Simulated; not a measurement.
# The self-interstitial H_i (6-fold void) in MgH2 (Pbcn) at charge +1

Aim: the structure, spin and electronic states of H_i (6-fold void) in MgH2 (Pbcn) with charge +1. The model is a cell of 96 host atoms with 1 H put in.

Method: plane-wave PAW DFT, PBEsol; relaxation and single points of a defect supercell at fixed charge in a uniform background.

## (1) The structure

The cell holds 97 atoms: 32 Mg and 65 H. Its edges and angles: a = 8.952 Å, b = 10.787 Å, c = 9.789 Å, α = 90.0°, β = 90.0°, γ = 90.0°. It derives from MgH2 (space group Pbcn). Nearest the centre at fractional (0.000, 0.437, 0.375): H97 at 0.00 Å, H81 at 1.93 Å, H36 at 1.93 Å, H55 at 1.96 Å, H6 at 1.96 Å, H53 at 2.02 Å, H20 at 2.02 Å, Mg1 at 2.25 Å. The cell carries charge +1.

Screening for the image-charge correction: ε∞ = (4.23, 4.33, 4.34), ε0 = (11.82, 11.40, 11.83), from a response run on this crystal (DFPT, PBEsol) at that run's own cell.

The cell's shortest repeat is 9.0 Å.

## (2) Relaxation, PBEsol

Each atom starts 0.05 Å or so off its site in a random direction: a symmetric start keeps its symmetry, and would miss off-centre moves and Jahn–Teller distortions. Forces are taken at one point at (¼, ¼, ¼). The cell holds 1 electron fewer than the neutral one, with a uniform background that keeps it neutral on the whole.

File qp1.relax/input.yaml:

```yaml
crystal:
  lattice:
    - [4.47603151, 0.0, 0.0]
    - [0.0, 5.39366888, 0.0]
    - [0.0, 0.0, 4.89464524]
  atoms:
    - { symbol: Mg, position: [0.5, 0.83046813, 0.75] }
    - { symbol: Mg, position: [0.0, 0.66953187, 0.25] }
    - { symbol: Mg, position: [0.5, 0.16953187, 0.25] }
    - { symbol: Mg, position: [0.0, 0.33046813, 0.75] }
    - { symbol: H, position: [0.72999586, 0.8939272, 0.42110026] }
    - { symbol: H, position: [0.22999586, 0.6060728, 0.57889974] }
    - { symbol: H, position: [0.77000414, 0.6060728, 0.92110026] }
    - { symbol: H, position: [0.27000414, 0.8939272, 0.07889974] }
    - { symbol: H, position: [0.72999586, 0.1060728, 0.92110026] }
    - { symbol: H, position: [0.22999586, 0.3939272, 0.07889974] }
    - { symbol: H, position: [0.77000414, 0.3939272, 0.42110026] }
    - { symbol: H, position: [0.27000414, 0.1060728, 0.57889974] }
  supercell: [2, 2, 2]
  defects: [{ interstitial: { symbol: H, position: [0.0, 0.43716, 0.375] } }]
total_charge: 1
basis:
  ecutwfc: 420
  xc_grid: 2
hamiltonian:
  xc: pbesol
kpoints:
  mp_grid: { grid: [1, 1, 1], shift: [0.25, 0.25, 0.25] }
scf:
  occupations: { method: fixed }
  max_iter: 100
output:
  forces: true
  charged_corrections: { epsilon: [4.23, 4.33, 4.34], static_epsilon: [11.82, 11.4, 11.83] }
relax:
  f_tol: 0.02
  max_steps: 80
  random_displacement: { amplitude: 0.05, seed: 9062 }
checkpoint:
  write: "../qp1.relax.run"
  compress: false
  write_wavefunctions: true
  write_every: 100000
```

The run is started by

```console
$ dft run input.yaml --threads 4 --pin off --max-ram 7536MiB --backend cpu --events-out ev --progress --plain --runs-dir out
```

Numbers of over 12 decimals in the logs are rounded to 6 here.

Output:

```text
[... repeated set-up lines and file paths are left out, and long positions are rounded to six places ...]
Engine: dft, aarch64-unknown-linux-gnu
Pseudopotentials: kind: paw
Pseudopotential: Mg, paw, valence charge 10, recommended cutoff 420 eV (normal), Mg.paw
Pseudopotential: H, paw, valence charge 1, recommended cutoff 420 eV (normal), H.paw
Functional definition: PBEsol
  exchange = pbesol_x
  correlation = pbesol_c
Crystal: 97 atoms, lattice volume = 945.341 Å³
Basis set: ecut = 420 eV, 18469 PW (Γ), exchange–correlation on 120×150×144 points (8 copies of the dense FFT grid, shifted against one another)
Bands: 289, of which v1, the nominal top of the filled ones, is band 192 counted from 1 (191 counted from 0)
Symmetry: 1 space group operations
k-points: 1
Non-local potential: Mg, projectors of the file, l = 0: 3, l = 1: 2, l = 2: 1
Non-local potential: H, projectors of the file, l = 0: 2, l = 1: 1
PAW form: soft (Blöchl's): semilocal exchange-correlation on the pseudo side does not see the compensation charge
PAW frozen core: Mg, regenerated for the run's functional, and the local potential with it (the file was generated under x = pbe(κ = 0.804, μ = 0.219515), c = pbe(β = 0.066725))
PAW one-centre angular grid: Mg, 110 points (default); XC on 64 Gauss nodes
PAW one-centre angular grid: H, 110 points (default); XC on 64 Gauss nodes
Initial density: superposition of atomic densities (neutral atoms scaled as one to the charged cell's electrons: chi_scale 0, normalization atom), corrected by the library's trained network
Initial wavefunctions: pseudopotential atomic-orbital guess
Functional: x = pbesol(κ = 0.804, μ = 0.123457), c = pbesol(β = 0.046)
SCF iter   1: F=—  HF=-62221.768625 eV  |F-HF|=—  |Δ(HF+E_count)|=         —  Δρ=1.24e-2  dr2=2.47e0  ethr=1.77e-3  ⟨swp⟩=5.0  Hψ=799  notcnv=0  defer=94
preconditioner: auto → Resta (q_TF=auto, 2.348 Å⁻¹)  ε∞=2.6  [insulator: Δε(μ)=2.008 eV  Ē_g=10.808 eV  n_scr=208 (ndim 8)  ℏωp=13.7 eV  f_vac=0.000  ε∞_Penn≈2.6]
SCF iter   2: F=—  HF=-62221.088783 eV  |F-HF|=—  |Δ(HF+E_count)|=   6.80e-1  Δρ=5.11e-3  dr2=2.77e-1  ethr=6.44e-4  ⟨swp⟩=4.0  Hψ=304  notcnv=0  defer=95
SCF iter   3: F=—  HF=-62220.995717 eV  |F-HF|=—  |Δ(HF+E_count)|=   9.31e-2  Δρ=1.36e-3  dr2=2.06e-2  ethr=7.22e-5  ⟨swp⟩=4.0  Hψ=265  notcnv=0  defer=95
SCF iter   4: F=—  HF=-62220.990485 eV  |F-HF|=—  |Δ(HF+E_count)|=   5.23e-3  Δρ=2.34e-4  dr2=6.02e-4  ethr=5.36e-6  ⟨swp⟩=2.0  Hψ=262  notcnv=0  defer=95
SCF iter   5: F=—  HF=-62220.990528 eV  |F-HF|=—  |Δ(HF+E_count)|=   4.32e-5  Δρ=7.32e-5  dr2=7.14e-5  ethr=1.57e-7  ⟨swp⟩=2.0  Hψ=349  notcnv=0  defer=95
SCF iter   6: F=-62220.990527 eV  HF=-62220.990528 eV  |F-HF|=8.00e-7  |Δ(HF+E_count)|=   6.94e-7  Δρ=1.37e-5  dr2=2.74e-6  ethr=2.60e-9  ⟨swp⟩=4.0  Hψ=733  notcnv=0
SCF 1 converged in 6 iterations: F = -62220.990527 eV  dr2 = 2.74e-6
  greatest PAW one-centre occupation: 1.000 electrons in one spin orbital (limit 2), on the Mg atom at site 1 (counted from 0), in its partial waves of l = 0
relax step   1: F+E_penalty+E_count = -62220.99052691 eV  Δ(F+E_penalty+E_count) = +0.000e0 eV  max|allowed force component| = 9.957e-1 eV/Å  Δτ_max = 0.0000 Å  (6 SCF iters, dr2 threshold 1.00e-5 eV, accepted)
[... the SCF cycles and remarks between the steps are left out from here to the last step ...]
relax step   2: F+E_penalty+E_count = -62221.89274822 eV  Δ(F+E_penalty+E_count) = -9.022e-1 eV  max|allowed force component| = 2.555e-1 eV/Å  Δτ_max = 0.1973 Å  (5 SCF iters, dr2 threshold 6.20e-5 eV, accepted)
relax step   3: F+E_penalty+E_count = -62222.16128877 eV  Δ(F+E_penalty+E_count) = -2.685e-1 eV  max|allowed force component| = 7.092e-1 eV/Å  Δτ_max = 0.1945 Å  (5 SCF iters, dr2 threshold 4.08e-6 eV, accepted)
relax step   4: F+E_penalty+E_count = -62222.36735734 eV  Δ(F+E_penalty+E_count) = -2.061e-1 eV  max|allowed force component| = 8.323e-1 eV/Å  Δτ_max = 0.2000 Å  (4 SCF iters, dr2 threshold 3.31e-5 eV, accepted)
relax step   5: F+E_penalty+E_count = -62222.86021336 eV  Δ(F+E_penalty+E_count) = -4.929e-1 eV  max|allowed force component| = 9.941e-1 eV/Å  Δτ_max = 0.1949 Å  (4 SCF iters, dr2 threshold 1.00e-4 eV, accepted)
relax step   6: F+E_penalty+E_count = -62223.30999092 eV  Δ(F+E_penalty+E_count) = -4.498e-1 eV  max|allowed force component| = 5.306e-1 eV/Å  Δτ_max = 0.1949 Å  (4 SCF iters, dr2 threshold 1.00e-4 eV, accepted)
relax step   7: F+E_penalty+E_count = -62223.49876683 eV  Δ(F+E_penalty+E_count) = -1.888e-1 eV  max|allowed force component| = 5.774e-1 eV/Å  Δτ_max = 0.1949 Å  (4 SCF iters, dr2 threshold 8.02e-5 eV, accepted)
relax step   8: F+E_penalty+E_count = -62223.58903453 eV  Δ(F+E_penalty+E_count) = -9.027e-2 eV  max|allowed force component| = 6.111e-1 eV/Å  Δτ_max = 0.2000 Å  (4 SCF iters, dr2 threshold 9.50e-5 eV, accepted)
relax step   9: F+E_penalty+E_count = -62223.67415726 eV  Δ(F+E_penalty+E_count) = -8.512e-2 eV  max|allowed force component| = 6.003e-1 eV/Å  Δτ_max = 0.1508 Å  (4 SCF iters, dr2 threshold 1.00e-4 eV, accepted)
relax step  10: F+E_penalty+E_count = -62223.76792975 eV  Δ(F+E_penalty+E_count) = -9.377e-2 eV  max|allowed force component| = 3.562e-1 eV/Å  Δτ_max = 0.1948 Å  (4 SCF iters, dr2 threshold 1.00e-4 eV, accepted)
relax step  11: F+E_penalty+E_count = -62223.86256963 eV  Δ(F+E_penalty+E_count) = -9.464e-2 eV  max|allowed force component| = 2.541e-1 eV/Å  Δτ_max = 0.2000 Å  (4 SCF iters, dr2 threshold 4.47e-5 eV, accepted)
relax step  12: F+E_penalty+E_count = -62223.91228049 eV  Δ(F+E_penalty+E_count) = -4.971e-2 eV  max|allowed force component| = 1.245e-1 eV/Å  Δτ_max = 0.2000 Å  (5 SCF iters, dr2 threshold 2.27e-5 eV, accepted)
relax step  13: F+E_penalty+E_count = -62223.92607676 eV  Δ(F+E_penalty+E_count) = -1.380e-2 eV  max|allowed force component| = 9.363e-2 eV/Å  Δτ_max = 0.2000 Å  (5 SCF iters, dr2 threshold 3.72e-6 eV, accepted)
relax step  14: F+E_penalty+E_count = -62223.92978411 eV  Δ(F+E_penalty+E_count) = -3.707e-3 eV  max|allowed force component| = 1.486e-2 eV/Å  Δτ_max = 0.0341 Å  (4 SCF iters, dr2 threshold 2.10e-6 eV, accepted)
relax step  15: F+E_penalty+E_count = -62223.92978415 eV  Δ(F+E_penalty+E_count) = -3.754e-8 eV  max|allowed force component| = 1.489e-2 eV/Å  Δτ_max = 0.0000 Å  (3 SCF iters, accepted)
relax step  16: F+E_penalty+E_count = -62223.92950271 eV  Δ(F+E_penalty+E_count) = +2.814e-4 eV  max|allowed force component| = 2.770e-2 eV/Å  Δτ_max = 0.0409 Å  (5 SCF iters, rejected (line search))
SCF iter   1: F=—  HF=-62223.930689 eV  |F-HF|=—  |Δ(HF+E_count)|=         —  Δρ=6.61e-4  dr2=2.41e-3  ethr=6.68e-6  ⟨swp⟩=5.0  Hψ=428  notcnv=0  defer=95
SCF iter   2: F=—  HF=-62223.930269 eV  |F-HF|=—  |Δ(HF+E_count)|=   4.20e-4  Δρ=3.13e-4  dr2=5.42e-4  ethr=6.29e-7  ⟨swp⟩=2.0  Hψ=298  notcnv=0  defer=94
SCF iter   3: F=—  HF=-62223.930174 eV  |F-HF|=—  |Δ(HF+E_count)|=   9.52e-5  Δρ=2.50e-5  dr2=5.88e-6  ethr=1.41e-7  ⟨swp⟩=2.0  Hψ=255  notcnv=0  defer=93
SCF iter   4: F=—  HF=-62223.930112 eV  |F-HF|=—  |Δ(HF+E_count)|=   6.22e-5  Δρ=4.08e-6  dr2=1.84e-7  ethr=1.53e-9  ⟨swp⟩=2.0  Hψ=352  notcnv=0  defer=93
SCF iter   5: F=-62223.930112 eV  HF=-62223.930112 eV  |F-HF|=7.86e-10  |Δ(HF+E_count)|=   6.87e-8  Δρ=7.58e-7  dr2=6.12e-9  ethr=2.60e-11  ⟨swp⟩=4.0  Hψ=678  notcnv=0
SCF 17 converged in 5 iterations: F = -62223.930112 eV  dr2 = 6.12e-9
relax step  17: F+E_penalty+E_count = -62223.93011192 eV  Δ(F+E_penalty+E_count) = -3.278e-4 eV  max|allowed force component| = 4.726e-3 eV/Å  Δτ_max = 0.0196 Å  (5 SCF iters, accepted)
NSCF: frozen V_eff on 1 k-points
the band table was solved once a step of the walk had ended and its energy, with any forces and stress, was formed, with the checks that follow a solve (1309 applications of the Hamiltonian). They found nothing against the state; [...]
SCF converged after 5 iterations
Free energy (F): -62223.930112 eV
Harris-Foulkes:  -62223.930112 eV  (|F-HF|=7.86e-10)
Internal energy: -62223.930112 eV  (E = F + TS)
E sigma→0 (E₀):  -62223.930112 eV
Fermi energy:    2.120203 eV
--- Per-component energies (eV) ---
  E_band       = -11862.502222
  E_kinetic    = 3317.041767
  E_local      = -54535.581778  (includes V_loc(G=0)·N_el)
  E_nonlocal   = 3155.743262
  E_hartree    = 19515.520722
  E_xc         = -1497.548013
  E_vxc        = -1946.401881  (∫ρ·V_xc dr)
  E_paw        = -9023.715099  (= ΣΔE_a)
  E_vpaw       = -884.265808  (= ΣTr[D̂ρ^β])
  E_aug_tail   = -0.080025  (compensation charges beyond the density's cutoff)
  E_ewald      = -23157.194540
  E_core_change = 1.883593  (= ΣΔE_core)
  E_smearing   = -0.000000  (= −TS)
  E_closure    = 0.000000  (closes the sum)
  E_deformation_potential = 10.380796  (in the stress; not in F)
  Σ components = -62223.930112   (vs F -62223.930112, Δ=0.00e0)
--- Forces (eV/Å), atoms counted from 1 ---
  atom   1  Mg     0.00111529     0.00024927     0.00073480
  atom   2  Mg     0.00084564     0.00084437     0.00030935
  [... 3 atoms left out ...]
  atom   6  H     -0.00127740    -0.00003423    -0.00238596
  [... 13 atoms left out ...]
  atom  20  H     -0.00041923    -0.00015412    -0.00142469
  [... 7 atoms left out ...]
  atom  28  Mg    -0.00054186    -0.00046312     0.00021094
  [... 7 atoms left out ...]
  atom  36  H      0.00067632    -0.00010700    -0.00073610
  [... 12 atoms left out ...]
  atom  49  Mg     0.00343927    -0.00022075    -0.00000004
  [... 3 atoms left out ...]
  atom  53  H     -0.00020132    -0.00014873    -0.00022199
  [... 1 atom left out ...]
  atom  55  H     -0.00045387    -0.00173291    -0.00137544
  [... 25 atoms left out ...]
  atom  81  H     -0.00020816     0.00044615    -0.00060889
  [... 15 atoms left out ...]
  atom  97  H     -0.00472563    -0.00096545    -0.00005003
  max |Σ_I F_I| component: 2.63e-5 eV/Å
--- Charged-cell corrections in eV (Makov–Payne, q = +1.000 e, ε = [11.820, 11.400, 11.830]) ---
  F (periodic)     = -62223.930112  (uncorrected; the corrections below are reported, never added to it)
  E_corr1          = +0.176251  (monopole, q²α_M/2ε̄L, of the cell on which ε is isotropic)
  F Makov-Payne    = -62223.753861  (F + E_corr1; no measured alignment; for a localised charge, not one spread in a band: unchecked)
  no potential alignment in this run, which stands beside a crystal: run the host's input off dft write-host-input, and read the two finished runs by dft place-levels (neither reads a slab, a wire or a sheet, whose cell leaves a vacuum)
--- Band table (eV) ---
  k-point 0: bands = ["-71.3904", "-71.3543", "-71.3033", "-71.0930", [... 281 left out ...] "13.2197", "13.3627", "13.4196", "13.4690"]
--- Relaxed structure (17 steps of the walk, 16 accepted, 0 SCFs on fresh bases) ---
  F+E_penalty+E_count = -62223.93011192 eV   max|allowed force component| = 4.726e-3 eV/Å
  atoms:
    - { symbol: Mg, position: [0.251180, 0.415486, 0.374513] }
    - { symbol: Mg, position: [-0.002165, 0.335554, 0.129046] }
    [... 3 atoms left out ...]
    - { symbol: H, position: [0.101522, 0.305628, 0.302831] }
    [... 13 atoms left out ...]
    - { symbol: H, position: [0.131289, 0.447926, 0.537844] }
    [... 7 atoms left out ...]
    - { symbol: Mg, position: [-0.000461, 0.666238, 0.373242] }
    [... 7 atoms left out ...]
    - { symbol: H, position: [0.133490, 0.552244, 0.289846] }
    [... 12 atoms left out ...]
    - { symbol: Mg, position: [0.719560, 0.440102, 0.361500] }
    [... 3 atoms left out ...]
    - { symbol: H, position: [0.859104, 0.449837, 0.211942] }
    [... 1 atom left out ...]
    - { symbol: H, position: [0.841309, 0.292671, 0.475695] }
    [... 25 atoms left out ...]
    - { symbol: H, position: [0.860681, 0.551684, 0.455389] }
    [... 15 atoms left out ...]
    - { symbol: H, position: [-0.095089, 0.331231, 0.439131] }
```

Elapsed: 2.3 min, on 4 threads of Arm Neoverse V1, shared host; peak memory 1.7 GiB.

Step by step:

```tsv
step	energy less that of the first step (eV)	largest force component (eV/Å)
1	0.0000	0.9957
2	-0.9022	0.2555
3	-1.1708	0.7092
4	-1.3768	0.8323
5	-1.8697	0.9941
6	-2.3195	0.5306
7	-2.5082	0.5774
8	-2.5985	0.6111
9	-2.6836	0.6003
10	-2.7774	0.3562
11	-2.8720	0.2541
12	-2.9218	0.1245
13	-2.9355	0.0936
14	-2.9393	0.0149
15	-2.9393	0.0149
16	-2.9390	0.0277
17	-2.9396	0.0047
```

Relaxation step 16 was tried and not accepted.

The atoms that moved most (Å, from the sites as typed, ahead of the random displacement, the mean shift of all atoms taken out):

```tsv
atom	dx	dy	dz	length
H97	-0.851	-1.139	0.626	1.553
H55	-0.391	-0.108	0.146	0.431
Mg49	-0.272	0.272	-0.134	0.407
Mg14	0.212	0.051	0.239	0.323
Mg4	0.139	-0.221	-0.077	0.272
H84	-0.098	0.171	-0.148	0.247
H18	0.121	-0.063	0.145	0.199
H6	-0.120	0.032	0.129	0.179
```

The largest force component ends at 0.0047 eV/Å, within the tolerance of 0.02 eV/Å. The energy fell by 2.94 eV, counted from the randomly displaced start.

Neighbours of H97 at the end:

```tsv
atom	distance (Å)
H55	0.791
Mg49	2.170
H6	2.226
Mg14	2.320
Mg4	2.352
H81	2.416
H22	2.508
H20	2.574
H53	2.598
H59	2.610
```

Among the atoms that came to bonding distance: H55–H97 0.79 Å (from 1.96).

(Continued in part 2 of 2.)

[Logs are printed without paths, hosts, clocks, repeated set-up lines and the standing remarks that a program may print on its own settings, such as how far it seeks lower states.]

[Hosts, paths, dates, database ids (printed as entryN), source tags and the programs' standing remarks are cut or masked in the printed files.]

[A defect's name tells the site on which it was built; relaxed atoms can leave that site.]

[For some hosts the program warned that the k-mesh of the response run may be too coarse for force constants and the static dielectric constant; such warnings are not shown here.]
